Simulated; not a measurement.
# Magnetic state of CsNiCl3 from several starts, part 2 of 2

Does CsNiCl3 prefer parallel or opposed moments?

Plane-wave spin-polarised DFT; first run at PBE with U = 6 eV on Ni d; each input names its own settings.

So far. Step 2 (Order 1, typed as ferro ++): The run ends ferromagnetic, with moments up to 1.67 μB.

### Step 3. Run 2 (antiferro +−)

Level of this step: PBE with U = 6 eV on Ni d; plane-wave spin-polarised DFT, collinear, PAW, self-consistent single point; PAW set soft_1.

Opposed moments come next; the k mesh has the same density, so that energies compare.

The shells start from the occupation matrices of the lowest run so far, in the hope that the orders share one orbital state.

The input, input.yaml:

```yaml
crystal:
  lattice:
    - [7.1185, 0.0, 0.0]
    - [-3.55925, 6.1648018368, 0.0]
    - [0.0, 0.0, 5.9085]
  atoms:
    - { symbol: Cs, position: [0.3333333333, 0.6666666667, 0.75] }
    - { symbol: Cs, position: [0.6666666667, 0.3333333333, 0.25] }
    - { symbol: Ni, position: [0.0, 0.0, 0.0], spin: 2.0 }
    - { symbol: Ni, position: [0.0, 0.0, 0.5], spin: -2.0 }
    - { symbol: Cl, position: [0.15432, 0.30864, 0.25] }
    - { symbol: Cl, position: [0.84568, 0.15432, 0.75] }
    - { symbol: Cl, position: [0.69136, 0.84568, 0.25] }
    - { symbol: Cl, position: [0.84568, 0.69136, 0.75] }
    - { symbol: Cl, position: [0.15432, 0.84568, 0.25] }
    - { symbol: Cl, position: [0.30864, 0.15432, 0.75] }
magnetization:
  spin_polarized: true
kpoints:
  mp_grid: { grid: [4, 4, 4] }
hamiltonian:
  xc: pbe
  hubbard:
    occupation_matrices:
      a2_more:
        matrix:
          - [0.9975, 0.0, 0.0, 0.0, 0.0]
          - [0.0, 0.9976, 0.0, 0.0, -0.0002]
          - [0.0, 0.0, 0.9976, -0.0002, 0.0]
          - [0.0, 0.0, -0.0002, 0.9979, 0.0]
          - [0.0, -0.0002, 0.0, 0.0, 0.9979]
      a2_less:
        matrix:
          - [0.9956, 0.0, 0.0, 0.0, 0.0]
          - [0.0, 0.4564, 0.0, 0.0, -0.3791]
          - [0.0, 0.0, 0.4564, -0.3791, 0.0]
          - [0.0, 0.0, -0.3791, 0.7302, 0.0]
          - [0.0, -0.3791, 0.0, 0.0, 0.7302]
      a3_more:
        matrix:
          - [0.9975, 0.0, 0.0, 0.0, 0.0]
          - [0.0, 0.9976, 0.0, 0.0, 0.0002]
          - [0.0, 0.0, 0.9976, 0.0002, 0.0]
          - [0.0, 0.0, 0.0002, 0.9979, 0.0]
          - [0.0, 0.0002, 0.0, 0.0, 0.9979]
      a3_less:
        matrix:
          - [0.9956, 0.0, 0.0, 0.0, 0.0]
          - [0.0, 0.4564, 0.0, 0.0, 0.3791]
          - [0.0, 0.0, 0.4564, 0.3791, 0.0]
          - [0.0, 0.0, 0.3791, 0.7302, 0.0]
          - [0.0, 0.3791, 0.0, 0.0, 0.7302]
    sites:
      - { site: 2, l: d, u_eff: 6.0, starting_ns: [{ spin: up, occupation_matrix: a2_more }, { spin: down, occupation_matrix: a2_less }] }
      - { site: 3, l: d, u_eff: 6.0, starting_ns: [{ spin: up, occupation_matrix: a3_less }, { spin: down, occupation_matrix: a3_more }] }
    projectors: ortho-atomic
  pseudopotentials: { kind: paw, paw: { folder: soft_1 } }
scf:
  occupations: { method: fermi_dirac, width: 0.05 }
  lower_state_search: "off"
checkpoint:
  write: ground.run
  compress: false
  write_wavefunctions: false
  write_every: 100000
```

On the command line:

```sh
> dft run input.yaml --threads 4 --pin off --max-ram 15360MiB --backend cpu --events-out ev --progress --plain --runs-dir out
```

Numbers of over 12 decimals in the logs are rounded to 6 here.

Log:

```text
[...]
Crystal: 10 atoms, lattice volume = 259.289 Å³
Basis set: ecut = 420 eV, 5017 PW (Γ)
Bands: 60, of which v1, the nominal top of the filled ones, is band 48 counted from 1 (47 counted from 0)
Symmetry: 12 space group operations
[...]
k-points: 13 of 64
[...]
Starting moments: Σ|m| = 4 μB on 2 of 10 sites
Starting magnetic order: altermagnet, g-wave, bulk spin-momentum locking; spin-degenerate planes through Γ normal to [0 0 1], [1 -1 0], [1 2 0], [2 1 0] of the run's lattice
[...]
SCF iter   1: F=—  HF=-29517.317400 eV  |F-HF|=—  |Δ(HF+E_count)|=         —  Δρ=1.12e-1 (↑1.12e-1 ↓1.12e-1)  dr2=8.33e1  dr2_m=8.80e0  M=0.000 μB ∫|m|=2.279 μB  β_m=0.30  ethr=3.10e-3  ⟨swp⟩=7.7  Hψ=6767  notcnv=0  defer=28
[...]
SCF iter  14: F=-29507.997772 eV  HF=-29507.997772 eV  |F-HF|=8.31e-9  |Δ(HF+E_count)|=   2.17e-8  Δρ=2.27e-6 (↑2.11e-6 ↓2.27e-6)  dr2=2.09e-8  dr2_m=3.85e-9  M=0.000 μB ∫|m|=3.881 μB  ethr=1.04e-10  ⟨swp⟩=1.5  Hψ=4310  notcnv=0
SCF 1 converged in 14 iterations: F = -29507.997772 eV  dr2 = 2.09e-8
[...]
SCF converged after 14 iterations
Magnetization: 0.0000 μB (48.0000 up, 48.0000 down)
Absolute magnetization: 3.8739 μB (∫|ρ↑−ρ↓|, with the PAW one-centre terms)
[...]
Per-site moments (μB) at R_I (Å): [(1.6884011480567725e-9, 1.469533), (1.688401107819477e-9, 1.469533), (1.667449, 0.993618), (-1.667449, 0.993618), (7.897361125570145e-9, 0.993618), (7.897360978284943e-9, 0.993618), (7.897360877761076e-9, 0.993618), (7.89736111137305e-9, 0.993618), (7.897360951938057e-9, 0.993618), (7.897360919350844e-9, 0.993618)]
Free energy (F): -29507.997772 eV
[...]
Internal energy: -29507.997772 eV  (E = F + TS)
E sigma→0 (E₀):  -29507.997772 eV
Fermi energy:    5.322200 eV
[...]
--- Specified on-site occupations, and those of the state reported ---
  electrons in the specified blocks: 16.7146 specified, 16.7154 found
  site 3 (l=d) ↑: largest change of an orbital's occupation 0.0030; electrons 3.3688 specified, 3.3694 found; spectral distance 0.0004
  site 2 (l=d) ↓: largest change of an orbital's occupation 0.0030; electrons 3.3688 specified, 3.3694 found; spectral distance 0.0004
[...]
Occupation matrices written to <dir>
```

It took 10 s on 4 threads of Arm Neoverse V1, shared host; peak memory 0.9 GiB.

Site moment by atom:

```tsv
atom	site moment (μB)
Cs1	0.00
Cs2	0.00
Ni3	1.67
Ni4	-1.67
Cl5	0.00
Cl6	0.00
Cl7	0.00
Cl8	0.00
Cl9	0.00
Cl10	0.00
```

The run ends antiferromagnetic, with moments up to 1.67 μB, 0.938 meV an atom below the first run in free energy.

### Step 4. Start 3: ferro ++

A self-consistent run from these starting moments shows which magnetic state they lead to.

An open shell under U can end in several orbital states, so this order is run again from the occupation matrices of the lowest run so far.

The input, input.yaml:

```yaml
crystal:
  lattice:
    - [7.1185, 0.0, 0.0]
    - [-3.55925, 6.1648018368, 0.0]
    - [0.0, 0.0, 5.9085]
  atoms:
    - { symbol: Cs, position: [0.3333333333, 0.6666666667, 0.75] }
    - { symbol: Cs, position: [0.6666666667, 0.3333333333, 0.25] }
    - { symbol: Ni, position: [0.0, 0.0, 0.0], spin: 2.0 }
    - { symbol: Ni, position: [0.0, 0.0, 0.5], spin: 2.0 }
    - { symbol: Cl, position: [0.15432, 0.30864, 0.25] }
    - { symbol: Cl, position: [0.84568, 0.15432, 0.75] }
    - { symbol: Cl, position: [0.69136, 0.84568, 0.25] }
    - { symbol: Cl, position: [0.84568, 0.69136, 0.75] }
    - { symbol: Cl, position: [0.15432, 0.84568, 0.25] }
    - { symbol: Cl, position: [0.30864, 0.15432, 0.75] }
magnetization:
  spin_polarized: true
kpoints:
  mp_grid: { grid: [4, 4, 4] }
hamiltonian:
  xc: pbe
  hubbard:
    occupation_matrices:
      a2_more:
        matrix:
          - [0.9976, 0.0, 0.0, 0.0, 0.0]
          - [0.0, 0.9973, 0.0, 0.0, -0.0002]
          - [0.0, 0.0, 0.9973, -0.0002, 0.0]
          - [0.0, 0.0, -0.0002, 0.9979, 0.0]
          - [0.0, -0.0002, 0.0, 0.0, 0.9979]
      a2_less:
        matrix:
          - [0.9955, 0.0, 0.0, 0.0, 0.0]
          - [0.0, 0.4539, 0.0, 0.0, -0.3782]
          - [0.0, 0.0, 0.4539, -0.3782, 0.0]
          - [0.0, 0.0, -0.3782, 0.733, 0.0]
          - [0.0, -0.3782, 0.0, 0.0, 0.733]
      a3_more:
        matrix:
          - [0.9976, 0.0, 0.0, 0.0, 0.0]
          - [0.0, 0.9973, 0.0, 0.0, 0.0002]
          - [0.0, 0.0, 0.9973, 0.0002, 0.0]
          - [0.0, 0.0, 0.0002, 0.9979, 0.0]
          - [0.0, 0.0002, 0.0, 0.0, 0.9979]
      a3_less:
        matrix:
          - [0.9955, 0.0, 0.0, 0.0, 0.0]
          - [0.0, 0.4539, 0.0, 0.0, 0.3782]
          - [0.0, 0.0, 0.4539, 0.3782, 0.0]
          - [0.0, 0.0, 0.3782, 0.733, 0.0]
          - [0.0, 0.3782, 0.0, 0.0, 0.733]
    sites:
      - { site: 2, l: d, u_eff: 6.0, starting_ns: [{ spin: up, occupation_matrix: a2_more }, { spin: down, occupation_matrix: a2_less }] }
      - { site: 3, l: d, u_eff: 6.0, starting_ns: [{ spin: up, occupation_matrix: a3_more }, { spin: down, occupation_matrix: a3_less }] }
    projectors: ortho-atomic
  pseudopotentials: { kind: paw, paw: { folder: soft_1 } }
scf:
  occupations: { method: fermi_dirac, width: 0.05 }
  lower_state_search: "off"
checkpoint:
  write: ground.run
  compress: false
  write_wavefunctions: false
  write_every: 100000
```

Log:

```text
[...]
Crystal: 10 atoms, lattice volume = 259.289 Å³
Basis set: ecut = 420 eV, 5017 PW (Γ)
Bands: 60, of which v1, the nominal top of the filled ones, is band 48 counted from 1 (47 counted from 0)
Symmetry: 24 space group operations
[...]
k-points: 12 of 64
[...]
Starting moments: Σ|m| = 4 μB on 2 of 10 sites
[...]
Free energy (F): -29507.988391 eV
[...]
Internal energy: -29507.988391 eV  (E = F + TS)
E sigma→0 (E₀):  -29507.988391 eV
Fermi energy:    5.326334 eV
[...]
--- Specified on-site occupations, and those of the state reported ---
  electrons in the specified blocks: 16.7146 specified, 16.7151 found
[...]
Occupation matrices written to <dir>
[key lines of the parts left out:]
SCF converged after 13 iterations
Magnetization: 4.0000 μB (50.0000 up, 46.0000 down)
```

The job ended after 8.8 s (4 threads; peak memory 0.87 GiB).

Site moment by atom:

```tsv
atom	site moment (μB)
Cs1	0.00
Cs2	0.00
Ni3	1.67
Ni4	1.67
Cl5	0.08
Cl6	0.08
Cl7	0.08
Cl8	0.08
Cl9	0.08
Cl10	0.08
```

The run ends ferromagnetic, with moments up to 1.67 μB.

It ends on the same state as the earlier run of this order.

### Step 5. The states side by side

Lowest of the starts tried; no proof of the ground state. Ranking, by row:

```tsv
typed order	final state	order kept	energy over the lowest (meV an atom)	energy (meV a magnetic atom)	largest moment (μB)	net moment (μB a cell)	atoms
antiferro +-	antiferromagnetic	yes	0	0	1.667	0	10
ferro ++	ferromagnetic	yes	0.938	4.69	1.668	4	10
```

### Step 6. What came out

| Item | Value |
| --- | --- |
| lowest state found | antiferromagnetic (typed antiferro +−) |
| largest site moment in that state | 1.67 μB |
| net moment a cell in that state | 0 μB |
| next state | ferromagnetic, 4.69 meV a magnetic atom higher |

In words: Of the runs that finished, the antiferromagnetic state from the start «antiferro +−» lies lowest, with moments up to 1.67 μB, 4.7 meV a magnetic atom below the next, a ferromagnetic state. The moments on Ni change by no more than 1 % between the orders, so they keep their size. A coupling run on the lowest state with moments reads a negative rotation (-0.87 meV a cell at q = (0.33, 0.33, 0.00) of its cell, a point of a coarse mesh), so another order, collinear or not, may lie lower; for orders in the ranking the self-consistent energies outweigh this reading.

What this leaves open: Only the starts of this study were tried; further patterns, canted and longer-period orders are not in the ranking. The cell is a database entry; whether it is the phase that this substance takes at low temperature was not checked, so the results belong to this structure alone. The program's own search for lower states was off in the run that this rests on.

[Logs and program files are shortened in this print: banners, set-up blocks, solver, clock and traceback lines can be left out without a mark of their own.]

[Logs are printed without paths, hosts, clocks, repeated set-up lines and the standing remarks that a program may print on its own settings, such as how far it seeks lower states.]

[Hosts, paths, dates, database ids (printed as entryN), source tags and the programs' standing remarks are cut or masked in the printed files.]

[Where a cell is said to come from a database of computed structures, the database is the Materials Project.]
